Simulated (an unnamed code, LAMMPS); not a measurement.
## A frame of amorphous poly(ether ketone) with methanol (capped chains of 2 units) from 300 K (192 atoms) under strain

How stiff is a frame of amorphous poly(ether ketone) with methanol (capped chains of 2 units) from 300 K (192 atoms), and how do its levels respond to strain?

Calculated with the unnamed code; Kohn-Sham DFT, PBE+D4, PAW (set soft_2), plane waves.

## (1) Set-up

The cell holds 192 atoms: 89 C, 17 O and 86 H. Its edges and angles: a = 12.768 Å, b = 12.768 Å, c = 12.768 Å, α = 90.0°, β = 90.0°, γ = 90.0°. 3 poly(ether ketone) chains of 2 units with methyl end groups, 5 methanol placed at random, at 1.14 g/cm³; overlaps pushed apart, then 20 ps at 800 K with MMFF94 bonds, angles, torsions, charges and radii (Halgren, J. Comput. Chem. 17, 490 (1996)) in harmonic and 12-6 forms. Snapshot after 30 ps at 300 K and fixed volume.

Limits known from the start: The network of contacts between molecules at the start is that of the classical potential that made the cell, and needn't be the one that DFT or experiment would give. Only the Γ point is sampled.

## (2) Single point at the start

The forces at the start show how far the geometry lies from a minimum of this functional.

input.yaml reads:

```yaml
crystal:
  lattice:
    - [12.76779, 0.0, 0.0]
    - [0.0, 12.76779, 0.0]
    - [0.0, 0.0, 12.76779]
  atoms:
    - { symbol: C, position: [0.53841, 0.45886, 0.48609] }
    - { symbol: C, position: [0.62789, 0.39636, 0.51174] }
    - { symbol: C, position: [0.62055, 0.31674, 0.58205] }
    - { symbol: C, position: [0.70508, 0.26262, 0.62086] }
    - { symbol: C, position: [0.80154, 0.28782, 0.58186] }
    - { symbol: C, position: [0.80905, 0.36311, 0.49938] }
    - { symbol: C, position: [0.72215, 0.41797, 0.4633] }
    - { symbol: C, position: [0.8951, 0.22015, 0.59847] }
    - { symbol: O, position: [0.96671, 0.21752, 0.53444] }
    - { symbol: C, position: [0.91072, 0.16472, 0.69439] }
    - { symbol: C, position: [0.87761, 0.19678, 0.79256] }
    - { symbol: C, position: [0.89681, 0.13837, 0.88328] }
    - { symbol: C, position: [0.95924, 0.04831, 0.87939] }
    - { symbol: C, position: [0.99766, 0.01998, 0.78144] }
    - { symbol: C, position: [0.97315, 0.0774, 0.68779] }
    - { symbol: O, position: [0.98956, 0.99189, 0.96928] }
    - { symbol: C, position: [0.91015, 0.9578, 0.03349] }
    - { symbol: C, position: [0.90284, 0.00788, 0.1289] }
    - { symbol: C, position: [0.82449, 0.97867, 0.20203] }
    - { symbol: C, position: [0.75795, 0.89512, 0.17307] }
    - { symbol: C, position: [0.76033, 0.84974, 0.07129] }
    - { symbol: C, position: [0.83387, 0.8841, 0.00305] }
    - { symbol: C, position: [0.68988, 0.83891, 0.25031] }
    - { symbol: O, position: [0.6569, 0.74838, 0.2327] }
    - { symbol: C, position: [0.68197, 0.87684, 0.35803] }
    - { symbol: C, position: [0.70285, 0.8102, 0.44334] }
    - { symbol: C, position: [0.68502, 0.8453, 0.5409] }
    - { symbol: C, position: [0.67233, 0.95196, 0.56222] }
    - { symbol: C, position: [0.63541, 0.00923, 0.47967] }
    - { symbol: C, position: [0.63826, 0.97337, 0.38092] }
    - { symbol: O, position: [0.65753, 0.99441, 0.66388] }
    - { symbol: C, position: [0.72243, 0.94081, 0.736] }
    [... 154 atom lines left out ...]
    - { symbol: C, position: [0.1849, 0.08118, 0.12981] }
    - { symbol: O, position: [0.16198, 0.1833, 0.09389] }
    - { symbol: H, position: [0.20227, 0.02019, 0.06663] }
    - { symbol: H, position: [0.12816, 0.04894, 0.18583] }
    - { symbol: H, position: [0.2612, 0.08558, 0.17383] }
    - { symbol: H, position: [0.22879, 0.20534, 0.06692] }
kpoints:
  mp_grid: { grid: [1, 1, 1] }
hamiltonian:
  xc: pbe
  dispersion: d4
scf:
  occupations: { method: fixed }
output:
  forces: true
```

Started as:

```
$ dft run input.yaml --threads 4 --pin off --max-ram 8192MiB --backend cpu --events-out ev --progress --plain --runs-dir out
```

Numbers of over 12 decimals in the logs are rounded to 6 here.

Output:

```text
Engine: dft, x86_64-unknown-linux-gnu
Pseudopotentials: kind: paw
Pseudopotential: C, paw, valence charge 4, recommended cutoff 420 eV (normal), C.paw
Pseudopotential: O, paw, valence charge 6, recommended cutoff 420 eV (normal), O.paw
Pseudopotential: H, paw, valence charge 1, recommended cutoff 420 eV (normal), H.paw
[... 5 lines on functional and potentials left out ...]
Crystal: 192 atoms, lattice volume = 2081.360 Å³
Basis set: ecut = 420 eV, 40651 PW (Γ), exchange–correlation on 180×180×180 points (8 copies of the dense FFT grid, shifted against one another)
Bands: 464, of which v1, the nominal top of the filled ones, is band 272 counted from 1 (271 counted from 0)
Symmetry: 1 space group operations
Space group: P1 (ITA 1), of the structure as read, at distance tolerance 1.3e-4 Å
k-points: 1
[... 7 lines on functional and potentials left out ...]
Initial density: superposition of atomic densities (neutral atoms: chi_scale 0, normalization atom), corrected by the library's trained network
Initial wavefunctions: pseudopotential atomic-orbital guess
Functional: x = pbe(κ = 0.804, μ = 0.219515), c = pbe(β = 0.066725)
SCF iter   1: F=—  HF=-33339.885950 eV  |F-HF|=—  |Δ(HF+E_count)|=         —  Δρ=5.40e-3  dr2=8.16e-1  ethr=1.77e-3  ⟨swp⟩=5.0  Hψ=1454  notcnv=0  defer=189
preconditioner: auto → Resta (q_TF=auto, 2.182 Å⁻¹)  ε∞=2.5  [insulator: Δε(μ)=2.491 eV  Ē_g=15.585 eV  n_scr=364 (ndim 8)  ℏωp=18.8 eV  f_vac=0.231  ε∞_Penn≈2.5]
SCF iter   2: F=—  HF=-33339.713261 eV  |F-HF|=—  |Δ(HF+E_count)|=   1.73e-1  Δρ=2.48e-3  dr2=1.30e-1  ethr=1.50e-4  ⟨swp⟩=2.0  Hψ=646  notcnv=0  defer=190
SCF iter   3: F=—  HF=-33339.701988 eV  |F-HF|=—  |Δ(HF+E_count)|=   1.13e-2  Δρ=1.11e-3  dr2=3.77e-2  ethr=2.39e-5  ⟨swp⟩=3.0  Hψ=543  notcnv=0  defer=81
automatic band count: iteration 3 solves 355 bands in place of 464: the levels show a gap, and the empty bands left out lie too high to hold charge; the band table lists the bands solved (type scf.n_extra_bands for more)
SCF iter   4: F=—  HF=-33339.697908 eV  |F-HF|=—  |Δ(HF+E_count)|=   4.08e-3  Δρ=6.82e-4  dr2=1.12e-2  ethr=6.93e-6  ⟨swp⟩=3.0  Hψ=551  notcnv=0  defer=81
SCF iter   5: F=—  HF=-33339.695855 eV  |F-HF|=—  |Δ(HF+E_count)|=   2.05e-3  Δρ=2.64e-4  dr2=1.63e-3  ethr=2.05e-6  ⟨swp⟩=3.0  Hψ=631  notcnv=0  defer=81
SCF iter   6: F=—  HF=-33339.695709 eV  |F-HF|=—  |Δ(HF+E_count)|=   1.46e-4  Δρ=1.18e-4  dr2=3.08e-4  ethr=2.99e-7  ⟨swp⟩=2.0  Hψ=542  notcnv=0  defer=78
SCF iter   7: F=—  HF=-33339.695694 eV  |F-HF|=—  |Δ(HF+E_count)|=   1.44e-5  Δρ=3.45e-5  dr2=2.80e-5  ethr=5.66e-8  ⟨swp⟩=2.0  Hψ=550  notcnv=0  defer=77
SCF iter   8: F=—  HF=-33339.695841 eV  |F-HF|=—  |Δ(HF+E_count)|=   1.47e-4  Δρ=1.65e-5  dr2=5.82e-6  ethr=5.14e-9  ⟨swp⟩=2.0  Hψ=550  notcnv=0  defer=77
SCF iter   9: F=—  HF=-33339.695842 eV  |F-HF|=—  |Δ(HF+E_count)|=   5.99e-7  Δρ=6.66e-6  dr2=9.39e-7  ethr=1.07e-9  ⟨swp⟩=2.0  Hψ=550  notcnv=0  defer=77
SCF iter  10: F=—  HF=-33339.695842 eV  |F-HF|=—  |Δ(HF+E_count)|=   1.36e-7  Δρ=3.09e-6  dr2=2.00e-7  ethr=1.73e-10  ⟨swp⟩=2.0  Hψ=549  notcnv=0  defer=77
SCF iter  11: F=-33339.695842 eV  HF=-33339.695842 eV  |F-HF|=1.08e-9  |Δ(HF+E_count)|=   1.21e-8  Δρ=1.04e-6  dr2=2.46e-8  ethr=1.84e-11  ⟨swp⟩=4.0  Hψ=1115  notcnv=0
SCF 1 converged in 11 iterations: F = -33339.695842 eV  dr2 = 2.46e-8
  greatest PAW one-centre occupation: 0.880 electrons in one spin orbital (limit 2), on the O atom at site 62 (counted from 0), in its partial waves of l = 0
SCF converged after 11 iterations
Free energy (F): -33339.695842 eV
Harris-Foulkes:  -33339.695842 eV  (|F-HF|=1.08e-9)
Internal energy: -33339.695842 eV  (E = F + TS)
E sigma→0 (E₀):  -33339.695842 eV
Fermi energy:    0.043000 eV
--- Per-component energies (eV) ---
  E_band       = -4007.381696
  E_kinetic    = 12269.824513
  E_local      = -39136.322980  (includes V_loc(G=0)·N_el)
  E_nonlocal   = 3417.999741
  E_hartree    = 14292.364195
  E_xc         = -6283.078510
  E_vxc        = -7860.114014  (∫ρ·V_xc dr)
  E_paw        = -11586.505205  (= ΣΔE_a)
  E_vpaw       = -1283.422497  (= ΣTr[D̂ρ^β])
  E_aug_tail   = -0.075392  (compensation charges beyond the density's cutoff)
  E_ewald      = -6301.810323
  E_disp       = -12.091881  (pairwise vdW)
  E_smearing   = -0.000000  (= −TS)
  E_closure    = 0.000000  (closes the sum)
  Σ components = -33339.695842   (vs F -33339.695842, Δ=0.00e0)
--- Forces (eV/Å), atoms counted from 1 ---
  atom   1  C     -2.15192923    -0.28329899     0.39970080
  atom   2  C      0.30422831    -0.01370519    -0.52196094
  atom   3  C      0.95167899    -0.56294808     0.84005810
  atom   4  C     -0.30632593     0.09350141    -0.08982806
  atom   5  C      1.78311022    -0.00188637    -1.78958924
  atom   6  C      1.16536146     0.20894184    -0.76760416
  atom   7  C      1.51865896    -0.40540088     0.44012041
  atom   8  C     -0.12971829     1.93682044    -0.44081146
  atom   9  O      0.35009374    -0.02847455    -1.04344386
  atom  10  C     -0.04927324    -0.76032540     0.73812205
  atom  11  C     -0.30531245     0.04374741     1.25068642
  atom  12  C      0.76611626    -0.03161599    -0.08087525
  atom  13  C      0.00532642    -0.23401127    -0.56410210
  atom  14  C      0.32552538    -0.13423255    -1.75445641
[...]
atom 191  H     -0.48878938    -0.24374748    -0.08724474
  atom 192  H      0.46719652     0.29755711    -0.54681270
  max |Σ_I F_I| component: 8.83e-5 eV/Å
```

It took 19 s on 4 threads of Intel Xeon Platinum 8275CL at 3.00GHz (Skylake/Cascade Lake), shared host; peak memory 2.6 GiB.

The r.m.s. force at the start is 0.95 eV/Å.

## (3) Cell and atoms relaxed

The cell is relaxed with the atoms, since the starting lattice needn't suit this functional.

input.yaml reads:

```yaml
crystal:
  lattice:
    - [12.76779, 0.0, 0.0]
    - [0.0, 12.76779, 0.0]
    - [0.0, 0.0, 12.76779]
  atoms:
    [... the 192 atom lines of step 2 ...]
kpoints:
  mp_grid: { grid: [1, 1, 1] }
hamiltonian:
  xc: pbe
  dispersion: d4
scf:
  occupations: { method: fixed }
output:
  forces: true
relax:
  f_tol: 0.05
  max_steps: 150
  cell: {}
```

Output:

```text
[...]
Crystal: 192 atoms, lattice volume = 2081.360 Å³
Basis set: ecut = 420 eV, 40651 PW (Γ), exchange–correlation on 180×180×180 points (8 copies of the dense FFT grid, shifted against one another)
Bands: 464, of which v1, the nominal top of the filled ones, is band 272 counted from 1 (271 counted from 0)
Symmetry: 1 space group operations
[...]
k-points: 1
[...]
SCF iter   1: F=—  HF=-33339.885948 eV  |F-HF|=—  |Δ(HF+E_count)|=         —  Δρ=5.40e-3  dr2=8.16e-1  ethr=1.77e-3  ⟨swp⟩=5.0  Hψ=1454  notcnv=0  defer=189
[...]
SCF iter  11: F=-33339.695842 eV  HF=-33339.695842 eV  |F-HF|=1.05e-9  |Δ(HF+E_count)|=   1.22e-8  Δρ=1.04e-6  dr2=2.46e-8  ethr=1.84e-11  ⟨swp⟩=4.0  Hψ=1115  notcnv=0
SCF 1 converged in 11 iterations: F = -33339.695842 eV  dr2 = 2.46e-8
[...]
relax step   1: F+E_penalty+E_count = -33339.69584183 eV  Δ(F+E_penalty+E_count) = +0.000e0 eV  max|allowed force component| = 3.322e0 eV/Å  Δτ_max = 0.0000 Å  P = +2.574 GPa  Ω = 2081.360 Å³  (11 SCF iters, dr2 threshold 1.00e-7 eV, accepted)
[... from here on, the SCF cycles and remarks between the steps are left out ...]
relax step   2: F+E_penalty+E_count = -33346.28603515 eV  Δ(F+E_penalty+E_count) = -6.590e0 eV  max|allowed force component| = 1.570e0 eV/Å  Δτ_max = 0.1948 Å  P = -0.168 GPa  Ω = 2106.486 Å³  energy of the carried Pulay correction = -6.418e-2 eV  (8 SCF iters, dr2 threshold 1.92e-5 eV, accepted)
relax step   3: F+E_penalty+E_count = -33347.79003055 eV  Δ(F+E_penalty+E_count) = -1.504e0 eV  max|allowed force component| = 9.516e-1 eV/Å  Δτ_max = 0.1902 Å  P = -0.896 GPa  Ω = 2084.125 Å³  energy of the carried Pulay correction = -7.102e-3 eV  (8 SCF iters, dr2 threshold 1.92e-5 eV, accepted)
relax step   4: F+E_penalty+E_count = -33348.22375444 eV  Δ(F+E_penalty+E_count) = -4.337e-1 eV  max|allowed force component| = 3.108e-1 eV/Å  Δτ_max = 0.2000 Å  P = -0.327 GPa  Ω = 2043.163 Å³  energy of the carried Pulay correction = +9.907e-2 eV  (8 SCF iters, dr2 threshold 1.92e-5 eV, accepted)
relax step   5: F+E_penalty+E_count = -33348.42257980 eV  Δ(F+E_penalty+E_count) = -1.988e-1 eV  max|allowed force component| = 2.885e-1 eV/Å  Δτ_max = 0.1914 Å  P = -0.195 GPa  Ω = 2041.195 Å³  energy of the carried Pulay correction = +1.042e-1 eV  (8 SCF iters, dr2 threshold 6.04e-6 eV, accepted)
relax step   6: F+E_penalty+E_count = -33348.53304638 eV  Δ(F+E_penalty+E_count) = -1.105e-1 eV  max|allowed force component| = 2.385e-1 eV/Å  Δτ_max = 0.1834 Å  P = -0.039 GPa  Ω = 2033.925 Å³  energy of the carried Pulay correction = +1.233e-1 eV  (8 SCF iters, dr2 threshold 5.20e-6 eV, accepted)
relax step   7: F+E_penalty+E_count = -33348.58673628 eV  Δ(F+E_penalty+E_count) = -5.369e-2 eV  max|allowed force component| = 1.629e-1 eV/Å  Δτ_max = 0.1674 Å  P = -0.073 GPa  Ω = 2037.897 Å³  energy of the carried Pulay correction = +1.129e-1 eV  (8 SCF iters, dr2 threshold 3.56e-6 eV, accepted)
relax step   8: F+E_penalty+E_count = -33348.63946939 eV  Δ(F+E_penalty+E_count) = -5.273e-2 eV  max|allowed force component| = 1.305e-1 eV/Å  Δτ_max = 0.1949 Å  P = -0.128 GPa  Ω = 2038.161 Å³  energy of the carried Pulay correction = +1.122e-1 eV  (9 SCF iters, dr2 threshold 1.66e-6 eV, accepted)
relax step   9: F+E_penalty+E_count = -33348.68257326 eV  Δ(F+E_penalty+E_count) = -4.310e-2 eV  max|allowed force component| = 1.532e-1 eV/Å  Δτ_max = 0.1949 Å  P = -0.014 GPa  Ω = 2038.859 Å³  energy of the carried Pulay correction = +1.103e-1 eV  (9 SCF iters, dr2 threshold 1.06e-6 eV, accepted)
relax step  10: F+E_penalty+E_count = -33348.69030176 eV  Δ(F+E_penalty+E_count) = -7.729e-3 eV  max|allowed force component| = 5.100e-1 eV/Å  Δτ_max = 0.1953 Å  P = -0.420 GPa  Ω = 2032.673 Å³  energy of the carried Pulay correction = +1.266e-1 eV  (9 SCF iters, dr2 threshold 1.47e-6 eV, rejected (line search))
relax step  11: F+E_penalty+E_count = -33348.73430340 eV  Δ(F+E_penalty+E_count) = -5.173e-2 eV  max|allowed force component| = 1.069e-1 eV/Å  Δτ_max = 0.0954 Å  P = +0.028 GPa  Ω = 2031.512 Å³  energy of the carried Pulay correction = +1.296e-1 eV  (12 SCF iters, accepted)
relax step  12: F+E_penalty+E_count = -33348.76623696 eV  Δ(F+E_penalty+E_count) = -3.193e-2 eV  max|allowed force component| = 1.050e-1 eV/Å  Δτ_max = 0.0978 Å  P = -0.074 GPa  Ω = 2027.963 Å³  energy of the carried Pulay correction = +1.390e-1 eV  (8 SCF iters, dr2 threshold 7.14e-7 eV, accepted)
relax step  13: F+E_penalty+E_count = -33348.79708064 eV  Δ(F+E_penalty+E_count) = -3.084e-2 eV  max|allowed force component| = 2.053e-1 eV/Å  Δτ_max = 0.1460 Å  P = -0.120 GPa  Ω = 2024.805 Å³  energy of the carried Pulay correction = +1.473e-1 eV  (9 SCF iters, dr2 threshold 6.89e-7 eV, accepted)
relax step  14: F+E_penalty+E_count = -33348.83697123 eV  Δ(F+E_penalty+E_count) = -3.989e-2 eV  max|allowed force component| = 3.277e-1 eV/Å  Δτ_max = 0.1949 Å  P = -0.136 GPa  Ω = 2019.287 Å³  energy of the carried Pulay correction = +1.619e-1 eV  (8 SCF iters, dr2 threshold 2.63e-6 eV, accepted)
[...]
relax step  30: F+E_penalty+E_count = -33349.00432234 eV  Δ(F+E_penalty+E_count) = -2.777e-3 eV  max|allowed force component| = 4.205e-2 eV/Å  Δτ_max = 0.0554 Å  P = +0.002 GPa  Ω = 1994.813 Å³  energy of the carried Pulay correction = +2.271e-1 eV  (11 SCF iters, dr2 threshold 8.15e-9 eV, accepted)
relax step  31: F+E_penalty+E_count = -33349.00799422 eV  Δ(F+E_penalty+E_count) = -3.672e-3 eV  max|allowed force component| = 1.225e-1 eV/Å  Δτ_max = 0.1049 Å  P = -0.090 GPa  Ω = 1993.321 Å³  energy of the carried Pulay correction = +2.311e-1 eV  (12 SCF iters, rejected (line search))
relax step  32: F+E_penalty+E_count = -33349.00652689 eV  Δ(F+E_penalty+E_count) = -2.205e-3 eV  max|allowed force component| = 4.702e-2 eV/Å  Δτ_max = 0.0502 Å  P = +0.028 GPa  Ω = 1994.896 Å³  energy of the carried Pulay correction = +2.269e-1 eV  (12 SCF iters, accepted)
relax step  33: F+E_penalty+E_count = -33348.82189644 eV  Δ(F+E_penalty+E_count) = +1.846e-1 eV  max|allowed force component| = 4.843e-2 eV/Å  Δτ_max = 0.0000 Å  P = -0.101 GPa  Ω = 1994.896 Å³  stress off target by 1.56e-1 GPa  SCF on the basis re-selected at this cell (its energy is not comparable with the rows above)  (7 SCF iters)
relax step  34: F+E_penalty+E_count = -33348.92286640 eV  Δ(F+E_penalty+E_count) = -1.010e-1 eV  max|allowed force component| = 9.667e-2 eV/Å  Δτ_max = 0.0916 Å  P = -0.019 GPa  Ω = 1961.002 Å³  energy of the carried Pulay correction = +8.882e-2 eV  (11 SCF iters, dr2 threshold 6.12e-8 eV, accepted)
relax step  35: F+E_penalty+E_count = -33348.92383694 eV  Δ(F+E_penalty+E_count) = -9.705e-4 eV  max|allowed force component| = 7.748e-2 eV/Å  Δτ_max = 0.0435 Å  P = +0.023 GPa  Ω = 1962.406 Å³  energy of the carried Pulay correction = +8.513e-2 eV  (8 SCF iters, dr2 threshold 5.84e-7 eV, accepted)
relax step  36: F+E_penalty+E_count = -33348.91790793 eV  Δ(F+E_penalty+E_count) = +5.929e-3 eV  max|allowed force component| = 5.923e-2 eV/Å  Δτ_max = 0.0542 Å  P = -0.022 GPa  Ω = 1965.591 Å³  energy of the carried Pulay correction = +7.668e-2 eV  (8 SCF iters, dr2 threshold 3.75e-7 eV, accepted)
relax step  37: F+E_penalty+E_count = -33348.92316071 eV  Δ(F+E_penalty+E_count) = -5.253e-3 eV  max|allowed force component| = 4.789e-2 eV/Å  Δτ_max = 0.0369 Å  P = -0.018 GPa  Ω = 1964.212 Å³  energy of the carried Pulay correction = +8.003e-2 eV  (8 SCF iters, dr2 threshold 2.19e-7 eV, accepted)
relax step  38: F+E_penalty+E_count = -33348.85396541 eV  Δ(F+E_penalty+E_count) = +6.920e-2 eV  max|allowed force component| = 4.740e-2 eV/Å  Δτ_max = 0.0000 Å  P = -0.046 GPa  Ω = 1964.212 Å³  stress off target by 5.98e-2 GPa  SCF on the basis re-selected at this cell (its energy is not comparable with the rows above)  (6 SCF iters)
relax step  39: F+E_penalty+E_count = -33348.88288005 eV  Δ(F+E_penalty+E_count) = -2.891e-2 eV  max|allowed force component| = 1.420e-1 eV/Å  Δτ_max = 0.1032 Å  P = -0.048 GPa  Ω = 1954.384 Å³  energy of the carried Pulay correction = +2.571e-2 eV  (11 SCF iters, dr2 threshold 8.94e-9 eV, accepted)
relax step  40: F+E_penalty+E_count = -33348.89705937 eV  Δ(F+E_penalty+E_count) = -1.418e-2 eV  max|allowed force component| = 6.877e-2 eV/Å  Δτ_max = 0.0372 Å  P = +0.045 GPa  Ω = 1949.142 Å³  energy of the carried Pulay correction = +3.935e-2 eV  (7 SCF iters, dr2 threshold 1.26e-6 eV, accepted)
relax step  41: F+E_penalty+E_count = -33348.89217782 eV  Δ(F+E_penalty+E_count) = +4.882e-3 eV  max|allowed force component| = 3.048e-2 eV/Å  Δτ_max = 0.0422 Å  P = -0.001 GPa  Ω = 1951.879 Å³  energy of the carried Pulay correction = +3.219e-2 eV  (8 SCF iters, dr2 threshold 2.96e-7 eV, accepted)
relax step  42: F+E_penalty+E_count = -33348.85730108 eV  Δ(F+E_penalty+E_count) = +3.488e-2 eV  max|allowed force component| = 2.993e-2 eV/Å  Δτ_max = 0.0000 Å  P = -0.007 GPa  Ω = 1951.879 Å³  stress off target by 1.86e-2 GPa  SCF on the basis re-selected at this cell (its energy is not comparable with the rows above)  (6 SCF iters)
[...]
SCF converged after 6 iterations
Free energy (F): -33348.857301 eV
[...]
Internal energy: -33348.857301 eV  (E = F + TS)
E sigma→0 (E₀):  -33348.857301 eV
Fermi energy:    0.353241 eV
[...]
--- Forces (eV/Å), atoms counted from 1 ---
  atom   1  C      0.00117061     0.00260978     0.00473666
  atom   2  C      0.00179568    -0.00172308    -0.00117732
  atom   3  C      0.00208107    -0.00039479     0.00199659
  atom   4  C     -0.00196539     0.00247896     0.00060108
  atom   5  C     -0.00260672    -0.00119524    -0.00278130
  atom   6  C     -0.00249687    -0.00462774     0.00220185
  atom   7  C      0.00022386     0.00038315     0.00114371
  atom   8  C      0.01943136     0.01321942    -0.00428895
  atom   9  O     -0.00534596    -0.00491632     0.00269387
  atom  10  C     -0.00737399    -0.00522659     0.00167517
  atom  11  C     -0.00006596     0.00080758     0.00065176
  atom  12  C      0.00088244     0.00056501     0.00197278
  atom  13  C     -0.00102914    -0.00408129    -0.00627759
  atom  14  C     -0.00120323     0.00235204     0.00166230
[...]
atom 191  H     -0.01948222    -0.01011230    -0.00693909
  atom 192  H     -0.01216115    -0.00392181    -0.00148554
  max |Σ_I F_I| component: 1.51e-5 eV/Å
--- Stress (GPa, compression-positive) ---
       -0.005910       0.003522       0.006364
        0.003520      -0.000474       0.007426
        0.006365       0.007427      -0.013526
  P = ⅓ Tr σ = -0.0066 GPa (-0.066 kbar)
--- Relaxed structure (39 steps of the walk, 36 accepted, 3 SCFs on fresh bases) ---
  F+E_penalty+E_count = -33348.85730108 eV   max|allowed force component| = 2.993e-2 eV/Å   (the final SCF, on the basis selected at the relaxed cell)
  cell:  # Å, volume = 1951.8789 Å³
    - [12.479259, 0.028792, 0.063688]
    - [0.028792, 12.457304, 0.217872]
    - [0.063688, 0.217872, 12.559870]
  atoms:
    - { symbol: C, position: [0.603720, 0.520406, 0.489483] }
    - { symbol: C, position: [0.678000, 0.427609, 0.512152] }
    - { symbol: C, position: [0.658126, 0.356448, 0.599040] }
    - { symbol: C, position: [0.727363, 0.271536, 0.623667] }
[...]
- { symbol: H, position: [0.182186, 0.194705, 0.055164] }
```

Elapsed: 12 min, on 4 threads; peak memory 2.6 GiB; 46 min of CPU time.

The relaxation converged after 39 steps, with a largest force component of 0.030 eV/Å.

[end of part 1 of 3]

[Logs are printed without paths, hosts, clocks, repeated set-up lines and the standing remarks that a program may print on its own settings, such as how far it seeks lower states.]

[Hosts, paths, dates, database ids (printed as entryN), source tags and the programs' standing remarks are cut or masked in the printed files.]

[The MMFF94 radii named for the starting cell were scaled by 0.96; in molecules described by MMFF94, hydrogen bound to N, O or S took a small fixed 12-6 site in their place.]
